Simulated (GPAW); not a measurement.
## Cost against accuracy in the optics of BaAg2As2

Aim: to see which settings the spectrum of BaAg2As2 depends on, and what each costs.

Main program and level: GPAW 26.7.0; DFT, LDA, plane-wave PAW (GPAW data sets), scalar-relativistic, RPA, optical limit.

Report form: the programs' logs are mostly left out.

### Step 1. Starting point

Symmetry: I4/mmm, No. 139, tetragonal system. Conventional cell: a = 4.603 Å, b = 4.603 Å, c = 10.867 Å, α = 90.00°, β = 90.00°, γ = 90.00°. Nearest to Ba lie 10 As at 3.49 to 4.18 Å and 8 Ag at 3.56 Å. Nearest to Ag lie 4 As at 2.72 Å and 4 Ag at 3.25 Å and 4 Ba at 3.56 Å. Nearest to As lie 1 As at 2.52 Å and 4 Ag at 2.72 Å and 5 Ba at 3.49 to 4.18 Å. Farther neighbours are not listed.

### Step 2. Ground state

The self-consistent density comes first; it also tells whether there is a gap, which decides the occupations and the need for a Drude term.

This step: DFT, LDA, plane-wave PAW (GPAW data sets), scalar-relativistic, ground state (GPAW 26.7.0).

gs.py

```python
from ase import Atoms
from ase.dft.bandgap import bandgap
from gpaw import GPAW, PW, FermiDirac

atoms = Atoms(['Ba', 'Ag', 'Ag', 'As', 'As'],
              cell=[[-2.301250000000, 2.301250000000, 5.433600000000],
                    [2.301250000000, -2.301250000000, 5.433600000000],
                    [2.301250000000, 2.301250000000, -5.433600000000]],
              scaled_positions=[[0.000000000000, 0.000000000000, 0.000000000000],
                                [0.250000000000, 0.750000000000, 0.500000000000],
                                [0.750000000000, 0.250000000000, 0.500000000000],
                                [0.615800000000, 0.615800000000, 0.000000000000],
                                [0.384200000000, 0.384200000000, 0.000000000000]],
              pbc=[True, True, True])
atoms.calc = GPAW(mode=PW(450), xc='LDA', kpts={'size': (7, 7, 7), 'gamma': True},
                  occupations=FermiDirac(0.05), maxiter=150, txt='gs.txt')
print('energy (eV)', atoms.get_potential_energy())
print('Fermi level (eV)', atoms.calc.get_fermi_level())
print('valence electrons', atoms.calc.get_number_of_electrons())
print('gap (eV)', bandgap(atoms.calc, output=None)[0])
print('direct gap (eV)', bandgap(atoms.calc, direct=True, output=None)[0])
atoms.calc.write('gs.gpw')
```

Run with:

```console
> OMP_NUM_THREADS=1 python gs.py
```

Wall time 80 s (1 thread of Arm Neoverse V1, shared host); peak memory 0.27 GiB.

Numbers from this step:

* energy: -23.29 eV
* Fermi energy: 7.931 eV
* electrons: 54

There are states at the Fermi level within the smearing, so the occupations stay smeared and the carriers get a Drude term.

### Step 3. Bands for the response

The response needs many more empty bands than the density does.

This step: DFT, LDA, plane-wave PAW (GPAW data sets), scalar-relativistic, bands at fixed density (GPAW 26.7.0).

nscf.py

```python
from ase.dft.bandgap import bandgap
from gpaw import GPAW, FermiDirac

calc = GPAW('gs.gpw').fixed_density(kpts={'size': (12, 12, 12), 'gamma': True}, nbands=71, convergence={'bands': 65},
                                    occupations=FermiDirac(0.05), txt='nscf.txt')
print('gap (eV)', bandgap(calc, output=None)[0])
print('direct gap (eV)', bandgap(calc, direct=True, output=None)[0])
print('top band over the Fermi level (eV)', min(calc.get_eigenvalues(kpt=k)[64] for k in range(len(calc.get_ibz_k_points()))) - calc.get_fermi_level())
calc.write('full.gpw', mode='all')
```

Run with:

```console
> OMP_NUM_THREADS=1 python nscf.py
```

Wall time 20 min (1 thread); peak memory 0.8 GiB.

### Step 4. Dielectric function, RPA

Local fields let the induced charge screen the field inside the cell, which as a rule lowers ε, most along directions where the density is uneven.

This step: DFT, LDA, plane-wave PAW (GPAW data sets), scalar-relativistic, RPA, optical limit (GPAW 26.7.0).

df.py

```python
from gpaw.response.df import DielectricFunction

df = DielectricFunction('full.gpw', frequencies={'type': 'nonlinear', 'domega0': 0.03, 'omega2': 8},
                        ecut=50,
                        eta=0.2,
                        nbands=65,
                        rate=0.05,
                        txt='df.txt')
for direction in ['x', 'z']:
    df.get_dielectric_function(xc='RPA', direction=direction, filename=f'df_{direction}.csv')
```

Run with:

```console
> OMP_NUM_THREADS=1 python df.py
```

Wall time 3.8 min (1 thread); peak memory 0.62 GiB.

Sum at mesh points, not converged in k. Im ε against photon energy; read off at these points:

```tsv
photon energy (eV)	E ∥ x	E ∥ z
1.0	7.64	32.4
1.6	9.20	20.6
2.0	8.39	13.8
3.0	10.3	9.43
4.0	9.20	6.53
5.0	7.03	5.87
6.0	5.42	5.10
7.0	4.38	4.00
8.0	3.39	3.06
9.0	2.54	2.08
10.0	1.75	1.49
11.0	1.33	1.23
12.0	0.958	0.936
13.0	0.880	0.852
14.0	0.821	0.783
15.0	0.844	0.859
16.0	0.949	0.822
17.0	0.853	0.748
18.0	0.864	0.790
19.0	0.869	0.777
20.0	0.721	0.725
```

The Im ε (E ∥ x) has a distinct peak at 3.06 eV. 

### Step 5. Broadening, 0.3 eV

Only the lines' width or shape changes, not the transitions.

df.py

```python
from gpaw.response.df import DielectricFunction

df = DielectricFunction('full.gpw', frequencies={'type': 'nonlinear', 'domega0': 0.03, 'omega2': 8},
                        ecut=50,
                        eta=0.3,
                        nbands=65,
                        rate=0.05,
                        txt='df.txt')
for direction in ['x']:
    df.get_dielectric_function(xc='RPA', direction=direction, filename=f'df_{direction}.csv')
```

Run with:

```console
> OMP_NUM_THREADS=1 python df.py
```

It took 3.7 min on 1 thread; peak memory 0.61 GiB.

The runs together. Table of Im ε by photon energy; read off at these points:

```tsv
photon energy (eV)	base run	broadening, 0.3 eV
0.50	16.5	15.0
1.00	7.64	7.67
1.50	8.93	8.36
1.59	9.20	8.53
2.00	8.39	8.37
2.50	10.3	9.65
3.00	10.3	9.80
3.10	10.4	9.85
3.50	10.1	9.68
4.00	9.20	9.06
4.50	9.23	8.75
5.00	7.03	7.02
5.50	6.25	6.17
6.00	5.42	5.43
6.50	4.99	4.93
7.00	4.38	4.36
7.50	3.75	3.78
8.00	3.39	3.37
8.50	2.94	2.93
9.00	2.54	2.55
9.50	2.20	2.20
10.00	1.75	1.79
10.50	1.47	1.51
11.00	1.33	1.35
11.50	1.09	1.14
12.00	0.958	0.999
12.50	0.918	0.945
13.00	0.880	0.905
13.50	0.879	0.887
14.00	0.821	0.843
14.50	0.841	0.851
15.00	0.844	0.860
15.50	0.916	0.913
16.00	0.949	0.940
16.50	0.893	0.896
17.00	0.853	0.863
17.50	0.884	0.878
18.00	0.864	0.864
18.50	0.866	0.861
19.00	0.869	0.854
19.50	0.796	0.792
20.00	0.721	0.722
```

The Im ε (base run) has a distinct peak at 3.06 eV. 

### Step 6. Another setting tried

In this try the input is made faulty on purpose, to show what that does.

Changes to df.py since step 5:

```diff
@@ -4,4 +4,4 @@
                         ecut=50,
-                        eta=0.3,
-                        nbands=65,
+                        eta=0.2,
+                        nbands=125,
                         rate=0.05,
```

Run with:

```console
> OMP_NUM_THREADS=1 python df.py
```

Elapsed: 1.5 s, on 1 thread; peak memory 0.2 GiB.

The run ended with an error.

The fault put into the input: more bands than the ground-state file holds.

The cure is to go back to the base run's input.

### Step 7. Carrier damping, 0.4 eV

The Drude term's damping is changed.

Changes to df.py since step 6:

```diff
@@ -5,4 +5,4 @@
                         eta=0.2,
-                        nbands=125,
-                        rate=0.05,
+                        nbands=65,
+                        rate=0.4,
                         txt='df.txt')
```

Run with:

```console
> OMP_NUM_THREADS=1 python df.py
```

It took 3.7 min on 1 thread; peak memory 0.62 GiB.

The runs together. Im ε against photon energy; read off at these points:

```tsv
photon energy (eV)	base run	carrier damping, 0.4 eV
0.50	16.5	-
1.00	7.64	-
1.50	8.93	9.98
1.59	9.20	10.1
2.00	8.39	8.86
2.50	10.3	10.6
3.00	10.3	10.5
3.50	10.1	10.2
4.00	9.20	9.27
4.50	9.23	9.28
5.00	7.03	7.06
5.50	6.25	6.27
6.00	5.42	5.44
6.50	4.99	5.01
7.00	4.38	4.40
7.50	3.75	3.76
8.00	3.39	3.39
8.50	2.94	2.94
9.00	2.54	2.55
9.50	2.20	2.20
10.00	1.75	1.75
10.50	1.47	1.47
11.00	1.33	1.34
11.50	1.09	1.10
12.00	0.958	0.960
12.50	0.918	0.921
13.00	0.880	0.882
13.50	0.879	0.881
14.00	0.821	0.822
14.50	0.841	0.842
15.00	0.844	0.845
15.50	0.916	0.917
16.00	0.949	0.950
16.50	0.893	0.894
17.00	0.853	0.854
17.50	0.884	0.885
18.00	0.864	0.865
18.50	0.866	0.867
19.00	0.869	0.869
19.50	0.796	0.797
20.00	0.721	0.722
```

The Im ε (base run) has a distinct peak at 3.06 eV. 

### Step 8. Local-field cutoff, 20 eV

Local fields come from the short-wavelength part of the response; the cutoff sets how many plane waves describe it.

df.py

```python
from gpaw.response.df import DielectricFunction

df = DielectricFunction('full.gpw', frequencies={'type': 'nonlinear', 'domega0': 0.03, 'omega2': 8},
                        ecut=20,
                        eta=0.2,
                        nbands=65,
                        rate=0.05,
                        txt='df.txt')
for direction in ['z']:
    df.get_dielectric_function(xc='RPA', direction=direction, filename=f'df_{direction}.csv')
```

Run with:

```console
> OMP_NUM_THREADS=1 python df.py
```

Elapsed: 3.6 min, on 1 thread; peak memory 0.43 GiB.

The local-field cutoff is low, so local fields may not be converged.

The runs together. Table of Im ε by photon energy; read off at these points:

```tsv
photon energy (eV)	base run	local-field cutoff, 20 eV
1	32.4	33.1
2	13.8	13.8
3	9.43	9.41
4	6.53	6.52
5	5.87	5.83
6	5.10	5.12
7	4.00	4.03
8	3.06	3.03
9	2.08	2.07
10	1.49	1.49
11	1.23	1.21
12	0.936	0.948
13	0.852	0.850
14	0.783	0.801
15	0.859	0.870
16	0.822	0.851
17	0.748	0.773
18	0.790	0.810
19	0.777	0.825
20	0.725	0.744
```

### Step 9. Results

The carriers' damping of 0.05 eV is typed, not computed; it shapes the response at the lowest energies. Spin-orbit coupling is left out although heavy atoms are present. The curves end at 20 eV, about where the summed bands run out. In this version of GPAW the matrix elements of the optical limit are incomplete, which can lower ε − 1 by up to a tenth where first-row anions or d states rule, and shift it by more in d metals. GPAW's carrier term has the form −ωp²/(ω + i·rate)², which damps like twice the rate and fails at low energy, so the curves leave the lowest energies out. In the base run the sum runs over mesh points 0.16 Å⁻¹ apart with no interpolation, so peaks are partly noise of the mesh, and the Drude plasma energy, a sum over the Fermi surface, isn't converged.

[Machine, clock and banner lines and Python warnings are left out of the logs.]

[Logs are printed without paths, hosts, clocks, repeated set-up lines and the standing remarks that a program may print on its own settings, such as how far it seeks lower states.]

[Hosts, paths, dates, database ids (printed as entryN), source tags and the programs' standing remarks are cut or masked in the printed files.]
